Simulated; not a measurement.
# RbH (Fm-3m): phonons and vibrational spectra

Task: relax RbH (Fm-3m), then find its harmonic phonons.

Main program and level: unnamed code; DFT LDA, scalar-relativistic, plane waves, PAW; PAW set soft_1.

This is a report of a sequence of runs, with most program output left out.

The database entry behind the starting cell differs from later determinations by our own check (0.1 to 0.3 % short, probably kX units), so it need not match the best structure at ambient conditions.

### Step 1. The starting structure

Symmetry: Fm-3m, No. 225, cubic system. Conventional cell: a = 6.037 Å, b = 6.037 Å, c = 6.037 Å, α = 90.00°, β = 90.00°, γ = 90.00°. Nearest to Rb lie 6 H at 3.02 Å. Nearest to H lie 6 Rb at 3.02 Å. Farther neighbours are not listed.

### Step 2. Relaxation

The cell and atoms are relaxed, since residual forces and stress would shift the frequencies.

Contents of input.yaml:

```yaml
crystal:
  lattice:
    - [0.0, 3.0185, 3.0185]
    - [3.0185, 0.0, 3.0185]
    - [3.0185, 3.0185, 0.0]
  atoms:
    - { symbol: Rb, position: [0.0, 0.0, 0.0] }
    - { symbol: H, position: [0.5, 0.5, 0.5] }
kpoints:
  mp_grid: { grid: [8, 8, 8] }
hamiltonian:
  xc: lda
  pseudopotentials: { kind: paw, paw: { folder: soft_1 }, xc_functional: pbe }
scf:
  occupations: { method: gaussian, width: 0.02 }
output:
  forces: true
  stress: true
  eigenvalues: true
relax:
  adjacent_minimum: "off"
  f_tol: 0.005
  max_steps: 80
  cell: { stress_tol: 0.05 }
```

The run is started by

```sh
dft run input.yaml --threads 4 --pin off --max-ram 10240MiB --backend cpu --events-out ev --progress --plain --runs-dir out
```

It took 1.7 s on 4 threads of Arm Neoverse V1, shared host; peak memory 0.35 GiB.

The steps of the relaxation:

```
step  energy less that of the first step (eV)  largest force component (eV/Å)  pressure (GPa)  volume (Å³)
   1                                   0.0000                          0.0000           -1.47        55.01
   2                                  -0.0265                          0.0000           -0.75        51.32
   3                                  -0.0337                          0.0000            0.17        47.93
   4                                  -0.0339                          0.0000           -0.01        48.53
  5*                                  -0.0333                          0.0000           -0.03        48.53
```

Relaxation steps marked * repeat the geometry before them on a plane-wave basis chosen anew for their cell, so energy and pressure can jump there.

Forces are held to the 48 operations that the run works with; a distortion that breaks them can't arise in this run.

```
conventional cell, symmetrised  before  after   change
                         a (Å)   6.037  5.790   -4.1 %
                         b (Å)   6.037  5.790   -4.1 %
                         c (Å)   6.037  5.790   -4.1 %
              volume (Å³/atom)   27.50  24.27  -11.8 %
```

Final coordinates:

```
Rb H
1.0
     0.00000    2.89508    2.89508
     2.89508    0.00000    2.89508
     2.89508    2.89508    0.00000
Rb H
1 1
Direct
  0.00000 0.00000 0.00000
  0.50000 0.50000 0.50000
```

This step gave:

* pressure: -0.02746 GPa
* gap on the k-mesh: 2.428 eV
* volume per atom: 24.27 Å³
* direct gap on mesh: 2.428 eV

In this step the volume went from 27.50 to 24.27 Å³/atom.

### Step 3. Relaxation

The relaxation is repeated from its end on the same settings, as a check that it has come to rest.

input.yaml, the sections that differ from step 2:

```yaml
crystal:
  lattice:
    - [0.0, 2.8950814377, 2.8950814377]
    - [2.8950814377, 0.0, 2.8950814377]
    - [2.8950814377, 2.8950814377, 0.0]
  atoms:
    - { symbol: Rb, position: [0.0, 0.0, 0.0] }
    - { symbol: H, position: [0.5, 0.5, 0.5] }
output:
  forces: true
  stress: true
  eigenvalues: true
  write_density: true
  write_potential: true
  elf: true
  volumetric_format: npy
# kpoints, hamiltonian, scf, relax: as in step 2
```

Elapsed: 0.81 s, on 4 threads; peak memory 0.35 GiB; 2.4 s of CPU time.

Little changed from the start: no atom moved by 0.005 Å and no cell edge by 0.1 %.

In this step the volume went from 24.27 to 24.27 Å³/atom.

### Step 4. Tight relaxation

Phonons need a cell at rest on their own settings, so the relaxation is repeated with tight tolerances on forces and stress on the k mesh and occupations of the first response run.

input.yaml, the sections that differ from step 3:

```yaml
scf:
  occupations: { method: fixed }
output:
  forces: true
  stress: true
  eigenvalues: true
relax:
  adjacent_minimum: "off"
  f_tol: 0.001
  max_steps: 60
  cell: { stress_tol: 0.01 }
# crystal, kpoints, hamiltonian: as in step 3
```

The job ended after 1 s (4 threads; peak memory 0.34 GiB; 3 s of CPU time).

Little changed from the start: no atom moved by 0.005 Å and no cell edge by 0.1 %.

This step gave:

```
pressure           : -0.009656 GPa
gap on the k-mesh  : 2.427 eV
volume per atom    : 24.24 Å³
direct gap on mesh : 2.427 eV
```

The forces vanish by symmetry and the pressure is -0.010 GPa, within the tolerances set. The cell now holds 24.24 Å³/atom.

### Step 5. Zone-centre response

The zone centre comes first: it holds the modes that light can see, as far as symmetry allows. The response to a homogeneous field gives the Born charges and the dielectric tensor.

input.yaml, the sections that differ from step 4:

```yaml
crystal:
  lattice:
    - [0.0, 2.8939087476, 2.8939087476]
    - [2.8939087476, 0.0, 2.8939087476]
    - [2.8939087476, 2.8939087476, 0.0]
  atoms:
    - { symbol: Rb, position: [0.0, 0.0, 0.0] }
    - { symbol: H, position: [0.5, 0.5, 0.5] }
output:
  eigenvalues: true
phonons:
  method: dfpt
  dielectric: true
  rigid_motions: translations
# kpoints, hamiltonian, scf: as in step 4
# relax: removed
```

Run time: 6.2 s. Hardware: 4 threads; peak memory 0.43 GiB; 21 s of CPU time.

Numbers from this step:

```
sum-rule residual before enforcement                    : 8.56e-4 eV/Å²
miss of the charge sum rule                             : 0.001110 e
estimated error of the dielectric tensor                : 0.007189
estimated error of the Born charges                     : 0.01017 e
point group                                             : m-3m
highest optical mode at the zone centre (no LO-TO term) : 481.3 cm⁻¹
lowest optical zone-centre mode                         : 481.3 cm⁻¹
mean high-frequency dielectric constant                 : 3.137
largest Born charge (third of the trace)                : 1.032 e
mean static dielectric constant                         : 7.817
top of the zone-centre spectrum with the field          : 759.8 cm⁻¹
```

Without the LO-TO term. Patterns of degenerate modes are one choice out of their space. Modes at Γ, with each element's share of the kinetic energy:

```
mode  frequency (cm⁻¹)  symmetry  Rb %  H %
   1               0.0  acoustic    99    1
   2               0.0  acoustic    99    1
   3               0.0  acoustic    99    1
   4             481.3       T1u     1   99
   5             481.3       T1u     1   99
   6             481.3       T1u     1   99
```

Displacements in mode 6 (481.3 cm⁻¹), the largest set to 1:
```
Rb1  0.00  0.00 -0.01
H2   0.00  0.00  1.00
```

Optical modes at the zone centre, without and with the macroscopic field of the longitudinal modes; each column is sorted by frequency, so a row need not hold one and the same mode. Modes with and without the field, by row:

```
rank among optical modes  no field (cm⁻¹)  q along (1, 0, 0) (cm⁻¹)
                       1            481.3                     481.3
                       2            481.3                     481.3
                       3            481.3                     759.8
```

Born charge (rows field, columns displacement) (e), principal values of the symmetric part by kind of site:

```
atom  atoms with these values    low  middle   high   mean
 Rb1                        1   1.03    1.03   1.03   1.03
  H2                        1  -1.03   -1.03  -1.03  -1.03
```

In full for Rb1:

```
1.03 0.00 0.00
0.00 1.03 0.00
0.00 0.00 1.03
```

High-frequency dielectric tensor:

```
3.14 0.00 0.00
0.00 3.14 0.00
0.00 0.00 3.14
```

Static dielectric tensor (ions relaxed, fixed cell):

```
7.82 0.00 0.00
0.00 7.82 0.00
0.00 0.00 7.82
```

Transverse modes. Infrared lines, with heights relative to the strongest:

```
position (cm⁻¹)  label  relative intensity
            481    T1u                 100
```

Before it was imposed, the acoustic sum rule was missed by 8.6e-4 eV/Å² and the charge sum rule by 0.0011 e. Small misses are needed for a sound result but don't prove that mesh and cutoff are converged. The lowest optical mode is real, 481 cm⁻¹.

### Step 6. The dispersion

Stability and thermal properties need the whole zone. Linear response on a 4×4×4 q mesh gives force constants as far as a supercell of that size would, and the tensors from the zone-centre run are typed in so that the long-range dipole term is interpolated apart.

input.yaml, the sections that differ from step 5:

```yaml
phonons:
  method: dfpt
  qmesh: [4, 4, 4]
  temperatures: { t_max: 1000, t_step: 50 }
  qpath:
    path:
      - [[0.0, 0.0, 0.0], [0.5, 0.0, 0.5], [0.625, 0.25, 0.625]]
      - [[0.375, 0.375, 0.75], [0.0, 0.0, 0.0], [0.5, 0.5, 0.5], [0.5, 0.25, 0.75], [0.5, 0.0, 0.5]]
    npoints: 10
  non_analytic_term:
    high_frequency_dielectric_tensor: [[3.1368, 0.0, 0.0], [0.0, 3.1368, 0.0], [0.0, 0.0, 3.1368]]
    born_effective_charges:
      - { species: Rb, tensor: [[1.0316, 0.0, 0.0], [0.0, 1.0316, 0.0], [0.0, 0.0, 1.0316]] }
      - { species: H, tensor: [[-1.0316, 0.0, 0.0], [0.0, -1.0316, 0.0], [0.0, 0.0, -1.0316]] }
    source: "zone-centre run at this cell"
# crystal, kpoints, hamiltonian, scf, output: as in step 5
```

It took 41 s on 4 threads; peak memory 0.73 GiB.

Numbers from this step:

```yaml
sum_rule_residual_before_enforcement: 8.81e-5 eV/Å²
lowest_frequency_on_the_path: 0 cm⁻¹
highest_frequency_on_the_path_or_at_a_solved_wavevector: 759.9 cm⁻¹
mean_frequency: 329.9 cm⁻¹
debye_temperature_second_moment: 793 K
logarithmic_mean_frequency: 191.9 cm⁻¹
lowest_mode_on_the_q_mesh_acoustic_modes_at_gamma_apart: 38.34 cm⁻¹
zero_point_energy_per_atom: 61.35 meV
heat_capacity_at_300_k: 18.99 J/(mol atoms K)
vibrational_entropy_at_300_k: 30.61 J/(mol atoms K)
edges_of_the_widest_gap_between_branches_on_path_and_mesh: 95.4, 481.3 cm⁻¹
```

Frequencies (cm⁻¹) solved at each irreducible wavevector; negative means imaginary. Frequencies by wavevector, by row:

```
q in reciprocal lattice units  star  mode 1  mode 2  mode 3  mode 4  mode 5  mode 6
                        0 0 0     1       0       0       0   481.3   481.3   481.3
                     0 0 0.25     8      43      43    66.2   521.1   521.1   759.6
                     0 0 -0.5     4      57      57    95.4   555.7   555.7   758.5
                  0 0.25 0.25     6    38.3    38.3    78.7   511.8   511.8   712.1
                  0 0.25 -0.5    24      55    67.9    87.2     541   565.6   678.2
                 0 0.25 -0.25    12    56.9    62.8    83.5   550.2   550.2   718.1
                  0 -0.5 -0.5     3    51.2    51.2    92.2   525.5   525.5   608.9
              0.25 -0.5 -0.25     6    66.6      77      77   574.5   574.5   611.8
```

Interpolated from a 4×4×4 q mesh, with the LO-TO term (at Γ the limit along the path; where Γ stands inside the path, tables give the limit on arrival). The phonon branches at the labelled points (cm⁻¹):

```
    point  branch 1  branch 2  branch 3  branch 4  branch 5  branch 6
        Γ         0         0         0       481       481       760
  halfway        38        38        79       512       512       712
        X        51        51        92       526       526       609
  halfway        53        60        90       530       557       605
        U        57        74        84       542       592       624
jump to K        57        74        84       542       592       624
  halfway        48        51        74       530       534       740
        Γ         0         0         0       481       481       760
  halfway        43        43        66       521       521       760
        L        57        57        95       556       556       758
  halfway        59        69        88       555       565       702
        W        67        77        77       574       574       612
  halfway        60        61        88       543       571       600
        X        51        51        92       526       526       609
```

Tetrahedra on a 20×20×20 mesh, mean over bins of 10 cm-1. Interpolated from a 4×4×4 q mesh. The phonon density of states by wavenumber; read off at these points:

```
wavenumber (cm⁻¹)  phonon density of states (1/cm⁻¹/cell)
                5                                  1.2e-4
               35                                  0.0115
               55                                  0.0942
               85                                  0.0677
              105                                       0
              135                                       0
              165                                       0
              185                                       0
              215                                       0
              245                                       0
              265                                       0
              295                                       0
              315                                       0
              345                                       0
              375                                       0
              395                                       0
              425                                       0
              455                                       0
              475                                       0
              505                                 0.00649
              525                                  0.0212
              555                                  0.0505
              585                                 0.00461
              605                                 0.00321
              635                                 0.00429
              665                                 0.00514
              685                                 0.00589
              715                                 0.00736
              735                                 0.00879
              755                                  0.0110
              765                                  1.7e-4
```

The partial phonon density of states has structure finer than the step of the table below, so its rows give means over 20 cm⁻¹, whole bins alone (the curve runs from -10 to 793 cm⁻¹). Peaks (cm⁻¹: height): H 550.3: 0.0457, 747.2: 0.0101; Rb 55.6: 0.0775, 85.9: 0.0515.

Phonopy on the run's constants, 17x17x17 mesh, Gaussian sigma 5.7 cm-1. Interpolated from a 4×4×4 q mesh. The partial phonon density of states by wavenumber; means over each step; values in 1/cm⁻¹/cell:

```
wavenumber (cm⁻¹)        H       Rb
                0   1.2e-6   2.2e-4
               20   3.4e-5  0.00363
               40   1.2e-4   0.0251
               60   1.5e-4   0.0646
               80   6.6e-5   0.0436
              100   8.5e-6   0.0125
              120        0   2.2e-5
              140        0        0
              160        0        0
              180        0        0
              200        0        0
              220        0        0
              240        0        0
              260        0        0
              280        0        0
              300        0        0
              320        0        0
              340        0        0
              360        0        0
              380        0        0
              400        0        0
              420        0        0
              440        0        0
              460   4.5e-6        0
              480   8.6e-4   7.9e-6
              500  0.00530   4.0e-5
              520   0.0166   9.2e-5
              540   0.0340   9.9e-5
              560   0.0333   4.5e-5
              580  0.00892   1.3e-5
              600  0.00257   1.8e-7
              620  0.00401        0
              640  0.00430        0
              660  0.00494        0
              680  0.00575        0
              700  0.00651   5.4e-6
              720  0.00759   1.3e-5
              740  0.00919   2.9e-5
              760  0.00562   2.8e-5
              780   1.1e-4   6.0e-7
```

Second derivatives of the energy by pair, one row for each kind of neighbour of each atom listed. Each entry sums the pair over the periodic images of the supercell that the q mesh stands for, and in a polar crystal it holds the long-range dipole part too. Force constants by pair, by row:

```
atom  neighbour  distance (Å)  third of the trace (eV/Å²)  along the pair's line (eV/Å²)
 Rb1     itself             0                       1.669                              –
 Rb1          H         2.894                     -0.2062                        -0.3362
 Rb1         Rb         4.093                     -0.0427                        -0.2781
 Rb1          H         5.012                      0.0068                         0.0863
 Rb1         Rb         5.788                     -0.0011                        -0.0369
 Rb1          H         6.471                      0.0069                         0.0447
 Rb1         Rb         7.089                     -0.0067                        -0.0327
  H2     itself             0                       1.325                              –
  H2         Rb         2.894                     -0.2062                        -0.3362
  H2          H         4.093                     -0.0014                        -0.1235
  H2         Rb         5.012                      0.0068                         0.0863
  H2          H         5.788                     -0.0326                        -0.1106
  H2         Rb         6.471                      0.0069                         0.0447
  H2          H         7.089                     -0.0042                        -0.0259
```

(Continued in part 2 of 2.)

[Logs are printed without paths, hosts, clocks, repeated set-up lines and the standing remarks that a program may print on its own settings, such as how far it seeks lower states.]

[Hosts, paths, dates, database ids (printed as entryN), source tags and the programs' standing remarks are cut or masked in the printed files.]
